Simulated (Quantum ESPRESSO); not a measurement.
# Band extrema and thermoelectric coefficients of CdF2, part 2 of 7

How do electrons and holes move in CdF2? Find the band edges, their curvature and the transport coefficients against doping.

Quantum ESPRESSO 7.5; DFT LDA, scalar-relativistic, plane waves, GBRV ultrasoft pseudopotentials.

So far, gap on the ground-state mesh (eV): step 2 (a first look on a coarse mesh) 2.78.

### Step 3. Relaxation

Band edges move by tens of meV for each per cent of volume, so cell and ions are relaxed before anything is read from the bands.

File relax.in:

```
&control
   calculation = 'vc-relax'
   prefix = 'x'
   outdir = './tmp'
   pseudo_dir = './pseudo'
   tprnfor = .true.
   tstress = .true.
   forc_conv_thr = 2.0d-05
   etot_conv_thr = 1.0d-07
   nstep = 40
/
&system
   ibrav = 0
   nat = 3
   ntyp = 2
   ecutwfc = 45.0
   ecutrho = 270.0
   occupations = 'fixed'
   nbnd = 15
/
&electrons
   conv_thr = 1.0d-11
   mixing_beta = 0.7
   electron_maxstep = 100
/
&ions
/
&cell
   press_conv_thr = 0.1
/
ATOMIC_SPECIES
 Cd    112.4140  Cd.upf
 F      18.9984  F.upf
CELL_PARAMETERS angstrom
     0.000000000    2.694000000    2.694000000
     2.694000000    0.000000000    2.694000000
     2.694000000    2.694000000    0.000000000
ATOMIC_POSITIONS crystal
 Cd     0.000000000   0.000000000   0.000000000
 F      0.250000000   0.250000000   0.250000000
 F      0.750000000   0.750000000   0.750000000
K_POINTS automatic
 6 6 6 0 0 0
```

The run is started by

```bash
$ OMP_NUM_THREADS=1 mpirun -n 4 pw.x -nk 4 -in relax.in > relax.out
```

The program printed:

```text
[banner, memory and clock lines left out]
Program PWSCF v.7.5

     Message from routine setup:
     using ibrav=0 with symmetry is DISCOURAGED, use correct ibrav instead

     G-vector sticks info

     bravais-lattice index     =            0
     lattice parameter (alat)  =       7.1997  a.u.
     unit-cell volume          =     263.8878 (a.u.)^3
     number of atoms/cell      =            3
     number of atomic types    =            2
     number of electrons       =        26.00
     number of Kohn-Sham states=           15
     kinetic-energy cutoff     =      45.0000  Ry
     charge density cutoff     =     270.0000  Ry
     scf convergence threshold =      1.0E-11
     mixing beta               =       0.7000
     number of iterations used =            8  plain     mixing
     energy convergence thresh.=      1.0E-07
     force convergence thresh. =      2.0E-05
     press convergence thresh. =      1.0E-01
     Exchange-correlation=  SLA  PZ   NOGX NOGC
                           (   1   1   0   0   0   0   0)
     nstep                     =           40

     celldm(1)=   7.199651  celldm(2)=   0.000000  celldm(3)=   0.000000
     celldm(4)=   0.000000  celldm(5)=   0.000000  celldm(6)=   0.000000

     crystal axes: (cart. coord. in units of alat)
               a(1) = (   0.000000   0.707107   0.707107 )
               a(2) = (   0.707107   0.000000   0.707107 )
               a(3) = (   0.707107   0.707107   0.000000 )

     reciprocal axes: (cart. coord. in units 2 pi/alat)
               b(1) = ( -0.707107  0.707107  0.707107 )
               b(2) = (  0.707107 -0.707107  0.707107 )
               b(3) = (  0.707107  0.707107 -0.707107 )

     PseudoPot. # 1 for Cd read from file:
     ./pseudo/Cd.upf
     Pseudo is Ultrasoft + core correction, Zval = 12.0
     Using radial grid of  889 points,  6 beta functions with:
                l(1) =   0
                l(2) =   0
                l(3) =   1
                l(4) =   1
                l(5) =   2
                l(6) =   2
     Q(r) pseudized with  6 coefficients,  rinner =    1.000   1.000   1.000
                                                       1.000   1.000

     PseudoPot. # 2 for F  read from file:
     ./pseudo/F.upf
     Pseudo is Ultrasoft, Zval =  7.0
     Using radial grid of  799 points,  4 beta functions with:
                l(1) =   0
                l(2) =   0
                l(3) =   1
                l(4) =   1
     Q(r) pseudized with  8 coefficients,  rinner =    0.950   0.950   0.950

     atomic species   valence    mass     pseudopotential
     Cd               12.00   112.41400     Cd( 1.00)
     F                 7.00    18.99840     F ( 1.00)

     48 Sym. Ops., with inversion, found

   Cartesian axes

     site n.     atom                  positions (alat units)
         1        Cd     tau(   1) = (   0.0000000   0.0000000   0.0000000  )
         2        F      tau(   2) = (   0.3535534   0.3535534   0.3535534  )
         3        F      tau(   3) = (   1.0606602   1.0606602   1.0606602  )

     number of k points=    16
                       cart. coord. in units 2pi/alat
        k(    1) = (   0.0000000   0.0000000   0.0000000), wk =   0.0092593
        k(    2) = (   0.1178511   0.1178511  -0.1178511), wk =   0.0740741
        k(    3) = (   0.2357023   0.2357023  -0.2357023), wk =   0.0740741
        k(    4) = (  -0.3535534  -0.3535534   0.3535534), wk =   0.0370370
        k(    5) = (   0.2357023   0.0000000  -0.0000000), wk =   0.0555556
        k(    6) = (   0.3535534   0.1178511  -0.1178511), wk =   0.2222222
        k(    7) = (  -0.2357023  -0.4714045   0.4714045), wk =   0.2222222
        k(    8) = (  -0.1178511  -0.3535534   0.3535534), wk =   0.2222222
        k(    9) = (   0.0000000  -0.2357023   0.2357023), wk =   0.1111111
        k(   10) = (   0.4714045   0.0000000  -0.0000000), wk =   0.0555556
        k(   11) = (  -0.1178511  -0.5892557   0.5892557), wk =   0.2222222
        k(   12) = (  -0.0000000  -0.4714045   0.4714045), wk =   0.1111111
        k(   13) = (  -0.7071068   0.0000000   0.0000000), wk =   0.0277778
        k(   14) = (  -0.2357023  -0.4714045   0.7071068), wk =   0.2222222
        k(   15) = (  -0.1178511  -0.3535534   0.5892557), wk =   0.2222222
        k(   16) = (  -0.7071068   0.2357023   0.0000000), wk =   0.1111111

     Dense  grid:    19795 G-vectors     FFT dimensions: (  40,  40,  40)

     Smooth grid:    10849 G-vectors     FFT dimensions: (  32,  32,  32)

     Initial potential from superposition of free atoms

     starting charge      25.5000, renormalised to      26.0000

     negative rho (up, down):  2.088E-02 0.000E+00
     Starting wfcs are   17 randomized atomic wfcs

     per-process dynamical memory:    24.8 Mb

     Self-consistent Calculation

     iteration #  1     ecut=    45.00 Ry     beta= 0.70
     Davidson diagonalization with overlap
     ethr =  1.00E-02,  avg # of iterations =  2.1

     Threshold (ethr) on eigenvalues was too large:
     Diagonalizing with lowered threshold

     Davidson diagonalization with overlap
     ethr =  3.47E-04,  avg # of iterations =  1.5

     negative rho (up, down):  2.069E-02 0.000E+00

     total energy              =    -211.75686845 Ry
     estimated scf accuracy    <       0.08756912 Ry

     iteration #  2     ecut=    45.00 Ry     beta= 0.70
     Davidson diagonalization with overlap
     ethr =  3.37E-04,  avg # of iterations =  2.1

     negative rho (up, down):  2.089E-02 0.000E+00

     total energy              =    -211.77172788 Ry
     estimated scf accuracy    <       0.09044520 Ry

     iteration #  3     ecut=    45.00 Ry     beta= 0.70
     Davidson diagonalization with overlap
     ethr =  3.37E-04,  avg # of iterations =  2.0

     negative rho (up, down):  2.092E-02 0.000E+00

     total energy              =    -211.79032628 Ry
     estimated scf accuracy    <       0.00089472 Ry

     iteration #  4     ecut=    45.00 Ry     beta= 0.70
     Davidson diagonalization with overlap
     ethr =  3.44E-06,  avg # of iterations =  2.6

     negative rho (up, down):  2.091E-02 0.000E+00

     total energy              =    -211.79038892 Ry
     estimated scf accuracy    <       0.00008343 Ry

     iteration #  5     ecut=    45.00 Ry     beta= 0.70
     Davidson diagonalization with overlap
     ethr =  3.21E-07,  avg # of iterations =  4.6

     negative rho (up, down):  2.093E-02 0.000E+00

     total energy              =    -211.79043040 Ry
     estimated scf accuracy    <       0.00000102 Ry

     iteration #  6     ecut=    45.00 Ry     beta= 0.70
     Davidson diagonalization with overlap
[...]
./pseudo/F.upf
     Pseudo is Ultrasoft, Zval =  7.0
     Using radial grid of  799 points,  4 beta functions with:
                l(1) =   0
                l(2) =   0
                l(3) =   1
                l(4) =   1
     Q(r) pseudized with  8 coefficients,  rinner =    0.950   0.950   0.950

     atomic species   valence    mass     pseudopotential
     Cd               12.00   112.41400     Cd( 1.00)
     F                 7.00    18.99840     F ( 1.00)

     48 Sym. Ops., with inversion, found

   Cartesian axes

     site n.     atom                  positions (alat units)
         1        Cd     tau(   1) = (   0.0000000   0.0000000  -0.0000000  )
         2        F      tau(   2) = (   0.3482710   0.3482710   0.3482710  )
         3        F      tau(   3) = (   1.0448129   1.0448129   1.0448129  )

     number of k points=    16
                       cart. coord. in units 2pi/alat
[...]
k(    9) = (  -0.0000000  -0.2392773   0.2392773), wk =   0.1111111
        k(   10) = (   0.4785546  -0.0000000   0.0000000), wk =   0.0555556
        k(   11) = (  -0.1196386  -0.5981932   0.5981932), wk =   0.2222222
        k(   12) = (  -0.0000000  -0.4785546   0.4785546), wk =   0.1111111
        k(   13) = (  -0.7178318  -0.0000000   0.0000000), wk =   0.0277778
        k(   14) = (  -0.2392773  -0.4785546   0.7178318), wk =   0.2222222
        k(   15) = (  -0.1196386  -0.3589159   0.5981932), wk =   0.2222222
        k(   16) = (  -0.7178318   0.2392773  -0.0000000), wk =   0.1111111

     Dense  grid:    18883 G-vectors     FFT dimensions: (  40,  40,  40)

     Smooth grid:    10177 G-vectors     FFT dimensions: (  32,  32,  32)

     Initial potential from superposition of free atoms

     starting charge      25.5000, renormalised to      26.0000

[...]
Starting wfcs are   17 randomized atomic wfcs

     per-process dynamical memory:    38.7 Mb

     Self-consistent Calculation

[...]
total energy              =    -211.79243910 Ry
[...]
iteration #  5     ecut=    45.00 Ry     beta= 0.70
     Davidson diagonalization with overlap
     ethr =  2.97E-07,  avg # of iterations =  2.0

[...]
total energy              =    -211.79244860 Ry
     estimated scf accuracy    <       0.00000469 Ry

     iteration #  6     ecut=    45.00 Ry     beta= 0.70
     Davidson diagonalization with overlap
     ethr =  1.81E-08,  avg # of iterations =  2.0

[...]
total energy              =    -211.79245018 Ry
     estimated scf accuracy    <       0.00000061 Ry

     iteration #  7     ecut=    45.00 Ry     beta= 0.70
     Davidson diagonalization with overlap
     ethr =  2.34E-09,  avg # of iterations =  3.1

     negative rho (up, down):  2.076E-02 0.000E+00

     total energy              =    -211.79245034 Ry
     estimated scf accuracy    <          5.4E-09 Ry

     iteration #  8     ecut=    45.00 Ry     beta= 0.70
     Davidson diagonalization with overlap
     ethr =  2.08E-11,  avg # of iterations =  7.7

     negative rho (up, down):  2.076E-02 0.000E+00

     total energy              =    -211.79245036 Ry
     estimated scf accuracy    <          1.3E-09 Ry

     iteration #  9     ecut=    45.00 Ry     beta= 0.70
     Davidson diagonalization with overlap
     ethr =  4.96E-12,  avg # of iterations =  2.2

     negative rho (up, down):  2.076E-02 0.000E+00

     total energy              =    -211.79245036 Ry
     estimated scf accuracy    <          2.1E-10 Ry

     iteration # 10     ecut=    45.00 Ry     beta= 0.70
     Davidson diagonalization with overlap
     ethr =  7.96E-13,  avg # of iterations =  2.6

     negative rho (up, down):  2.076E-02 0.000E+00

     total energy              =    -211.79245036 Ry
     estimated scf accuracy    <          3.9E-12 Ry

     iteration # 11     ecut=    45.00 Ry     beta= 0.70
     Davidson diagonalization with overlap
     ethr =  1.00E-13,  avg # of iterations =  3.9

     negative rho (up, down):  2.076E-02 0.000E+00

     total energy              =    -211.79245036 Ry
     estimated scf accuracy    <          1.8E-13 Ry

     iteration # 12     ecut=    45.00 Ry     beta= 0.70
     Davidson diagonalization with overlap
     ethr =  1.00E-13,  avg # of iterations =  1.0

     negative rho (up, down):  2.076E-02 0.000E+00

     End of self-consistent calculation

          k = 0.0000 0.0000 0.0000 (  1243 PWs)   bands (ev):

[...]
k = 0.1196 0.1196-0.1196 (  1291 PWs)   bands (ev):

[...]
k = 0.2393 0.2393-0.2393 (  1272 PWs)   bands (ev):

[...]
k = 0.2393-0.0000 0.0000 (  1303 PWs)   bands (ev):

[...]
k = 0.3589 0.1196-0.1196 (  1296 PWs)   bands (ev):

[...]
k =-0.2393-0.4786 0.4786 (  1286 PWs)   bands (ev):

[...]
k =-0.1196-0.3589 0.3589 (  1287 PWs)   bands (ev):

[...]
k =-0.0000-0.2393 0.2393 (  1293 PWs)   bands (ev):

   -15.5146 -14.6721  -0.5410  -0.4866   0.0121   0.5310   0.7273   2.2964
     3.2327   3.4885   3.9934   4.5370   4.6084  10.1368  15.5899

          k = 0.4786-0.0000 0.0000 (  1283 PWs)   bands (ev):

   -15.3547 -14.7832  -0.2268  -0.1227  -0.1227   0.5517   0.8184   2.0470
     2.4226   2.4226   4.4400   4.7759   4.7759  11.3926  14.8488

          k =-0.1196-0.5982 0.5982 (  1278 PWs)   bands (ev):

   -15.2030 -14.9058  -0.4468   0.1240   0.2696   0.7703   0.8205   1.5746
     2.1019   2.3491   4.2312   4.6097   4.8203  12.6652  14.8236

          k =-0.0000-0.4786 0.4786 (  1292 PWs)   bands (ev):

   -15.0694 -15.0457  -0.3381   0.1031   0.5031   0.6063   0.6779   1.3425
     2.4962   2.8551   3.4635   4.5606   4.7418  12.8209  15.4371

          k =-0.7178-0.0000 0.0000 (  1298 PWs)   bands (ev):

   -15.2062 -14.8862  -0.6897   0.3712   0.3712   0.8541   1.0606   1.6599
     1.6599   1.8410   4.3444   4.8957   4.8957  13.0607  14.5516

          k =-0.2393-0.4786 0.7178 (  1278 PWs)   bands (ev):

   -15.2620 -14.8729  -0.2999  -0.0776   0.1695   0.6770   0.8011   1.5360
     2.6542   2.7102   3.9771   4.4105   4.8078  11.9777  14.9958

          k =-0.1196-0.3589 0.5982 (  1280 PWs)   bands (ev):

   -15.0682 -15.0469  -0.2513   0.0383   0.3916   0.5794   0.7564   1.3630
     2.4377   3.0762   3.3661   4.3813   4.8736  12.8500  15.0861

          k =-0.7178 0.2393-0.0000 (  1280 PWs)   bands (ev):

   -15.1289 -14.9690  -0.4014   0.3770   0.4230   0.4365   0.6795   1.3909
     2.2251   2.5845   4.0770   4.2652   4.9714  13.1214  15.6045

     highest occupied, lowest unoccupied level (ev):     4.9714    7.9056

!    total energy              =    -211.79245036 Ry
     estimated scf accuracy    <          2.6E-14 Ry

     The total energy is the sum of the following terms:
     one-electron contribution =     -56.75697291 Ry
     hartree contribution      =      50.51936523 Ry
     xc contribution           =     -57.41699122 Ry
     ewald contribution        =    -148.13785147 Ry

     convergence has been achieved in  12 iterations

     negative rho (up, down):  2.076E-02 0.000E+00

     Forces acting on atoms (cartesian axes, Ry/au):

     atom    1 type  1   force =    -0.00000000   -0.00000000   -0.00000000
     atom    2 type  2   force =     0.00000000   -0.00000000    0.00000000
     atom    3 type  2   force =    -0.00000000    0.00000000    0.00000000

     Total force =     0.000000     Total SCF correction =     0.000000

     Computing stress (Cartesian axis) and pressure

     negative rho (up, down):  2.076E-02 0.000E+00
          total   stress  (Ry/bohr**3)                   (kbar)     P=        0.74
   0.00000504  -0.00000000   0.00000000            0.74       -0.00        0.00
  -0.00000000   0.00000504  -0.00000000           -0.00        0.74       -0.00
   0.00000000  -0.00000000   0.00000504            0.00       -0.00        0.74

     XML data file, charge density, pseudopotentials, collected wavefunctions
```

Wall time 9.8 s (4 MPI ranks of Arm Neoverse V1, shared host); peak memory 0.08 GiB.

Relaxation path:

```
step  energy less that of the first step (eV)  largest force (eV/Å)  volume (Å³)
   1                                   0.0000                0.0000        39.10
   2                                  -0.0229                0.0000        38.10
   3                                  -0.0281                0.0000        37.31
   4                                  -0.0282                0.0000        37.38
   5                                  -0.0282                0.0000        37.38
   6                                  -0.0275                0.0000        37.38
```

```
conventional cell, symmetrised  before  after  change
                         a (Å)   5.388  5.307  -1.5 %
                         b (Å)   5.388  5.307  -1.5 %
                         c (Å)   5.388  5.307  -1.5 %
              volume (Å³/atom)   13.03  12.46  -4.4 %
```

The relaxed structure:

```xyz
3
Lattice="0.0000 2.6537 2.6537 2.6537 0.0000 2.6537 2.6537 2.6537 0.0000" Properties=species:S:1:pos:R:3 pbc="T T T"
Cd    0.0000    0.0000    0.0000
F     1.3269    1.3269    1.3269
F     3.9806    3.9806    3.9806
```

Numbers from this step:

- free energy: -2881.5831 eV
- energy per atom: -960.5277 eV
- volume per atom: 12.46 Å³
- pressure: 0.074 GPa
- gap on the ground-state mesh: 2.934 eV

The cell shrank by 4.4 % in volume.

(Part 2 of 7 ends here.)

[Launcher and loader lines and one remark on files are left out of these logs.]

[Logs are printed without paths, hosts, clocks, repeated set-up lines and the standing remarks that a program may print on its own settings, such as how far it seeks lower states.]

[Hosts, paths, dates, database ids (printed as entryN), source tags and the programs' standing remarks are cut or masked in the printed files.]
